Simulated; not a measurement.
# SnO2 (P4_2/mnm):P_O, thermodynamic levels from a 36-atom cell

Wanted: the transition levels of a substitutional impurity in SnO2 (P4_2/mnm), from a cell of 36 host atoms with 1 O taken out and 1 P put in.

Main program and level: unnamed code; place-levels on PBEsol runs: charge-transition levels and formation energies with image-charge correction and potential alignment at the atomic sites.

**Measured values to reproduce.**

For SnO2, rutile (undoped SnO2, literature value), “Effect of Cu F Co-doping on the Properties of AgSnO2 Contact” (2019, pmc:6679235) quotes earlier work: band gap (band gap of intrinsic SnO2, quoted experimental value) 3.6 eV [Literature value cited in passing in the theory part; measurement method, temperature and …].

Report form: the programs' logs are mostly left out.

## (1) The structure

The cell holds 36 atoms: 12 Sn, 23 O and 1 P. Cell: a = 6.744 Å, b = 6.744 Å, c = 9.637 Å, α = 90.0°, β = 90.0°, γ = 90.0°. It derives from SnO2 (space group P4_2/mnm). Nearest the centre at fractional (0.500, 0.694, 0.500): P20 at 0.00 Å, Sn14 at 2.07 Å, Sn28 at 2.07 Å, Sn16 at 2.07 Å, O18 at 2.61 Å, O36 at 2.92 Å, O34 at 2.92 Å, O24 at 2.92 Å.

Screening for the image-charge correction: ε∞ = (4.59, 4.59, 4.90), ε0 = (13.49, 13.49, 10.42), computed on the host (DFPT, PBEsol).

The cell's shortest repeat is 6.7 Å.

## (2) Charge states

Levels follow from differences of total energies between charge states, each relaxed by itself.

Each atom starts 0.05 Å or so off its site in a random direction: a symmetric start keeps its symmetry, and would miss off-centre moves and Jahn–Teller distortions. Forces are taken at one point at (¼, ¼, ¼). The cell holds 1 electron more than the neutral one, with a uniform background that keeps it neutral on the whole.

One of the inputs; charge, spin and start change from state to state.

File qm1.relax/input.yaml:

```yaml
crystal:
  lattice:
    - [4.76840094, 4.76840094, 0.0]
    - [-4.76840094, 4.76840094, 0.0]
    - [0.0, 0.0, 9.63728466]
  atoms:
    - { symbol: Sn, position: [0.0, 0.5, 0.16666667] }
    - { symbol: Sn, position: [0.5, 0.0, 0.16666667] }
    - { symbol: Sn, position: [0.0, 0.0, 0.0] }
    - { symbol: Sn, position: [0.5, 0.5, 0.0] }
    - { symbol: O, position: [0.0, 0.80625417, 0.16666667] }
    - { symbol: O, position: [0.5, 0.30625417, 0.16666667] }
    - { symbol: O, position: [0.0, 0.19374583, 0.16666667] }
    - { symbol: O, position: [0.5, 0.69374583, 0.16666667] }
    - { symbol: O, position: [0.30625417, 0.0, 0.0] }
    - { symbol: O, position: [0.80625417, 0.5, 0.0] }
    - { symbol: O, position: [0.19374583, 0.5, 0.0] }
    - { symbol: O, position: [0.69374583, 0.0, 0.0] }
    - { symbol: Sn, position: [0.0, 0.5, 0.5] }
    - { symbol: Sn, position: [0.5, 0.0, 0.5] }
    - { symbol: Sn, position: [0.0, 0.0, 0.33333333] }
    - { symbol: Sn, position: [0.5, 0.5, 0.33333333] }
    - { symbol: O, position: [0.0, 0.80625417, 0.5] }
    - { symbol: O, position: [0.5, 0.30625417, 0.5] }
    - { symbol: O, position: [0.0, 0.19374583, 0.5] }
    - { symbol: P, position: [0.5, 0.69374583, 0.5] }
    - { symbol: O, position: [0.30625417, 0.0, 0.33333333] }
    - { symbol: O, position: [0.80625417, 0.5, 0.33333333] }
    - { symbol: O, position: [0.19374583, 0.5, 0.33333333] }
    - { symbol: O, position: [0.69374583, 0.0, 0.33333333] }
    - { symbol: Sn, position: [0.0, 0.5, 0.83333333] }
    - { symbol: Sn, position: [0.5, 0.0, 0.83333333] }
    - { symbol: Sn, position: [0.0, 0.0, 0.66666667] }
    - { symbol: Sn, position: [0.5, 0.5, 0.66666667] }
    - { symbol: O, position: [0.0, 0.80625417, 0.83333333] }
    - { symbol: O, position: [0.5, 0.30625417, 0.83333333] }
    - { symbol: O, position: [0.0, 0.19374583, 0.83333333] }
    - { symbol: O, position: [0.5, 0.69374583, 0.83333333] }
    - { symbol: O, position: [0.30625417, 0.0, 0.66666667] }
    - { symbol: O, position: [0.80625417, 0.5, 0.66666667] }
    - { symbol: O, position: [0.19374583, 0.5, 0.66666667] }
    - { symbol: O, position: [0.69374583, 0.0, 0.66666667] }
  host:
    repeats: [1, 1, 3]
    atoms:
      - { symbol: Sn, position: [0.0, 0.5, 0.5] }
      - { symbol: Sn, position: [0.5, 0.0, 0.5] }
      # ... 10 more atoms of the perfect host
total_charge: -1
basis:
  ecutwfc: 420
  xc_grid: 2
hamiltonian:
  xc: pbesol
kpoints:
  mp_grid: { grid: [1, 1, 1], shift: [0.25, 0.25, 0.25] }
scf:
  occupations: { method: fixed }
  max_iter: 100
output:
  forces: true
  charged_corrections:
    epsilon: [4.59, 4.59, 4.9]
    static_epsilon: [13.49, 13.49, 10.42]
    defect_position: [0.5, 0.694028, 0.5]
relax:
  f_tol: 0.02
  max_steps: 80
  random_displacement: { amplitude: 0.05, seed: 5322 }
checkpoint:
  write: "../qm1.relax.run"
  compress: false
  write_wavefunctions: true
  write_every: 100000
```

Command:

```bash
dft run input.yaml --threads 2 --pin off --max-ram 3768MiB --backend cpu --events-out ev --progress --plain --runs-dir out
```

The run of this state that the levels use, under PBEsol:

File qm1.point/input.yaml:

```yaml
crystal:
  checkpoint: "../qm1.relax.run"
  host: checkpoint
total_charge: -1
basis:
  ecutwfc: 420
  xc_grid: 2
hamiltonian:
  xc: pbesol
kpoints:
  mp_grid: { grid: [1, 1, 1], shift: [0.25, 0.25, 0.25] }
scf:
  occupations: { method: fixed }
  max_iter: 100
output:
  forces: true
  eigenvalues: true
  charged_corrections:
    epsilon: [4.59, 4.59, 4.9]
    static_epsilon: [13.49, 13.49, 10.42]
    defect_position: [0.5, 0.694028, 0.5]
  eigenstates: { localisation: true }
  populations: true
  band_densities: [{ bands: [v1, v1] }, { bands: [c1, c1] }]
  write_density: true
  write_potential: true
  volumetric_format: npy
checkpoint:
  read: "../qm1.relax.run"
  write: "../qm1.point.run"
  compress: false
  write_wavefunctions: false
  write_every: 100000
```

Relaxations under PBEsol at one point at (¼, ¼, ¼); times on 2 threads of Arm Neoverse V2, shared host:

| charge | moment (μB) | occupations | outcome | steps | largest displacement against the far atoms (Å) | time |
| --- | --- | --- | --- | --- | --- | --- |
| −1 | 0 | fixed | converged | 12 | 0.81 | 71 s |
| 0 | 1 | fixed | converged | 10 | 0.75 | 2.4 min |

Single points under PBEsol at one point at (¼, ¼, ¼); times on 2 threads of Arm Neoverse V2, shared host:

| charge | moment (μB) | occupations | outcome | time |
| --- | --- | --- | --- | --- |
| −1 | 0 | fixed | converged | 7.2 s |
| 0 | 1 | fixed | converged | 22 s |

Distances (Å) from P20 to the nearest atoms after relaxation with PBEsol:

| charge | moment (μB) | 1. | 2. | 3. | 4. | 5. | 6. |
| --- | --- | --- | --- | --- | --- | --- | --- |
| −1 | 0 | Sn 2.32 | Sn 2.38 | Sn 2.38 | O 2.74 | O 2.76 | O 2.77 |
| 0 | 1 | Sn 2.32 | Sn 2.39 | Sn 2.39 | O 2.54 | O 2.76 | O 2.77 |

## (3) Levels against the band edges, PBEsol

A charged cell interacts with its images and the background, and its potential has another zero than the host's. place-levels removes the first by a point-charge model, screened by the static dielectric constant since the ions have relaxed around the charge, and the second by comparing potentials at atoms far from the defect.

The host is a run of the defect-free crystal in the same cutoffs, grids and k-points, so that basis and sampling errors cancel in part in the differences. The host is run in a cell of 12 atoms on a matching mesh. Its band edges are searched through the zone by a band path, so the gap is smaller than, or equal to, that on the mesh. Chemical potentials are energies per atom of O (O2 molecule) and P (black phosphorus), run with the same functional and cutoff.

File levels.point.yaml:

```yaml
host:
  run: host.point.run
states: [qm1.point.run, q0_M1.point.run]
geometry_from:
  qm1.point.run: qm1.relax.run
  q0_M1.point.run: q0_M1.relax.run
  host.point.run: host.relax.run
chemical_potentials:
  O:
    energy: -558.282649
    dataset: "<sha256 of the dataset>"
  P:
    energy: -740.035931
    dataset: <sha256 of the dataset>
```

Command:

```bash
dft place-levels levels.point.yaml -- --threads 2 --pin off --max-ram 3768MiB
```

The job ended after 0.1 s (2 threads of Arm Neoverse V2, shared host).

Under PBEsol the gap is 0.92 eV, (0/−1) 1.21 (outside the gap) (with band filling) eV.

Levels between the charges placed, in eV above the valence top:

|  | gap (eV) | (0/−1) |
| --- | --- | --- |
| PBEsol | 0.92 | 1.21 |

Corrections by state:

| charge | moment (μB) | image terms and alignment (eV) | band filling (eV) | ε used | over the lowest of its charge, as the program ranks them, band filling apart (eV) |
| --- | --- | --- | --- | --- | --- |
| 0 | 1.0 | 0.000 | - | - | 0.000 |
| −1 | 0.0 | -0.196 | -0.199 | principal values (10.42, 13.49, 13.49) | 0.000 |

From the program's caveats on the states, each cut to its opening words:

- charge 0 (1 μB): its alignment with the host at atomic sites is doubtful: the mean over the far sites moves by -0.2093 eV from their farther parts to their nearer, more than [...]
- charge 0 (1 μB): its sublattices stand up to 0.1004 Å off the host's, which by the two runs' forces adds about +0.02 eV to its energy against the host's, and moves the band [...]
- charge −1: how wide its charge is, is not read beside other atoms or cores, and a band state would take no correction
- charge −1: a band-filling correction moves a carrier to the host's band edge, which changes its energy by -0.199 eV
- charge −1: its alignment with the host at atomic sites is doubtful: the mean over the far sites moves by -0.1922 eV from their farther parts to their nearer, more than [...]
- charge −1: its sublattices stand up to 0.0858 Å off the host's, which by the two runs' forces adds about +0.01 eV to its energy against the host's, and moves the band [...]
- charge −1: its displacements don't fall off away from the defect: farther atoms stand 0.051 Å off the host's places

The host's formation energy from the elements is -1.739 eV per atom; it sets how far the chemical potentials can move.

Formation energies (eV), O-rich (Δμ(O) = 0.00 eV, Δμ(Sn) = -5.22 eV, Δμ(P) = 0.00 eV):

| charge | Fermi level at the valence top | at the conduction bottom |
| --- | --- | --- |
| 0 | 6.69 | 6.69 |
| −1 | 7.90 | 6.98 |

Formation energies (eV), Sn-rich (Δμ(Sn) = 0.00 eV, Δμ(O) = -2.61 eV, Δμ(P) = 0.00 eV):

| charge | Fermi level at the valence top | at the conduction bottom |
| --- | --- | --- |
| 0 | 4.08 | 4.08 |
| −1 | 5.29 | 4.37 |

## (4) Placing the levels, r2SCAN

r2SCAN on the same structure is run to see how far the result rests on the functional, though not on the errors that semilocal functionals share.

qm1.r2scan/input.yaml, as its differences from qm1.point/input.yaml of step 2:

```diff
@@ -5,6 +5,6 @@
 basis:
-  ecutwfc: 420
+  ecutwfc: 500
   xc_grid: 2
 hamiltonian:
-  xc: pbesol
+  xc: r2scan
 kpoints:
@@ -12,3 +12,3 @@
 scf:
-  occupations: { method: fixed }
+  occupations: { method: fermi_dirac, width: 0.01 }
   max_iter: 100
@@ -27,5 +27,5 @@
   volumetric_format: npy
+  elf: true
 checkpoint:
-  read: "../qm1.relax.run"
-  write: "../qm1.point.run"
+  write: "../qm1.r2scan.run"
   compress: false
```

Wall time 23 s (2 threads); peak memory 0.95 GiB; 44 s of CPU time.

File levels.r2scan.yaml:

```yaml
host:
  run: host.r2scan.run
states: [qm1.r2scan.run, q0_M1.r2scan.run]
geometry_from:
  qm1.r2scan.run: qm1.relax.run
  q0_M1.r2scan.run: q0_M1.relax.run
  host.r2scan.run: host.relax.run
chemical_potentials:
  O:
    energy: -565.983079
    dataset: "<sha256 of the dataset>"
  P:
    energy: -759.163824
    dataset: <sha256 of the dataset>
```

Command:

```bash
dft place-levels levels.r2scan.yaml -- --threads 2 --pin off --max-ram 3768MiB
```

The job ended after 0.11 s (2 threads).

Under r2SCAN the gap is 1.68 eV, (0/−1) 1.83 (outside the gap) eV; the stage before (PBEsol) gave a gap of 0.92 eV and levels within 0.61 eV of these.

## (5) Cost and result

Levels between neighbouring charges, in eV above each run's own valence top:

|  | gap (eV) | (0/−1) | CPU time a state at this stage (restarts are quicker than cold starts) |
| --- | --- | --- | --- |
| PBEsol, (¼, ¼, ¼) | 0.92 | 1.21 | 28 s |
| r2SCAN on PBEsol structures, (¼, ¼, ¼) | 1.68 | 1.83 | 92 s |

## (6) Summary of results

```json
{"gap of the host": "0.92 eV (PBEsol)", "level (0/minus 1)": "1.21 eV above the valence top, past the conduction bottom (1.41 eV above the valence top without the band-filling term)", "lowest of the charges placed, just above the valence top (0.02 eV)": "0", "lowest of the charges placed, just below the conduction bottom (0.02 eV)": "0", "lowest formation energy at mid-gap of the charges run, O-rich": "6.69 eV", "lowest formation energy at mid-gap of the charges run, Sn-rich": "4.08 eV"}
```

Of the charges placed (−1 and 0), 0 is the lowest from 0.02 eV above the valence top to 0.02 eV below the conduction bottom, a gap of 0.92 eV. Charges above 0 were not placed, so these runs say nothing of levels that involve them. States placed: 0 at 1 μB; −1 at 0 μB. Other spin states or structures, where not listed, weren't placed. The program finds carriers beyond a band edge of the host and adds a band-filling term at charge −1 (-0.20 eV); steps to such a charge show no bound level, and a defect level inside a band would be read the same way. P is taken at its element; compounds, which aren't counted here, bound the chemical potentials and would shift these formation energies. The program doubts the alignment of potentials for at least one state, a sign that the cell is small. Limits: one k-point off the zone centre stands for the whole zone; the images are only 6.7 Å apart; PBEsol makes the gap too small and tends to spread out bound carriers; where a gas molecule sets a chemical potential or the host's formation energy, its binding is uncorrected; spin–orbit coupling, which can matter with heavy atoms, is left out.

Calculation against experiment:

```
                             quantity  measured           PBEsol           r2SCAN
band gap (least gap of the host) (eV)       3.6  0.92 (-2.68 eV)  1.68 (-1.92 eV)
```

Measured values from pmc:6679235 (2019).

Verdict: For the band gap, of the levels listed nearest comes r2SCAN (-1.92 eV) and farthest PBEsol (-2.68 eV). Local and semilocal functionals usually give gaps below the measured ones. Spin-orbit coupling, left out here, can change the gap with such heavy elements. Zero-point and thermal motion shift the measured gap.

[Logs are printed without paths, hosts, clocks, repeated set-up lines and the standing remarks that a program may print on its own settings, such as how far it seeks lower states.]

[Hosts, paths, dates, database ids (printed as entryN), source tags and the programs' standing remarks are cut or masked in the printed files.]

[Where a table of states has a column of steps, it counts the stored structures, which are thinned; the runs took as many ionic steps or more.]

[A defect's name tells the site on which it was built; relaxed atoms can leave that site.]

[For some hosts the program warned that the k-mesh of the response run may be too coarse for force constants and the static dielectric constant; such warnings are not shown here.]
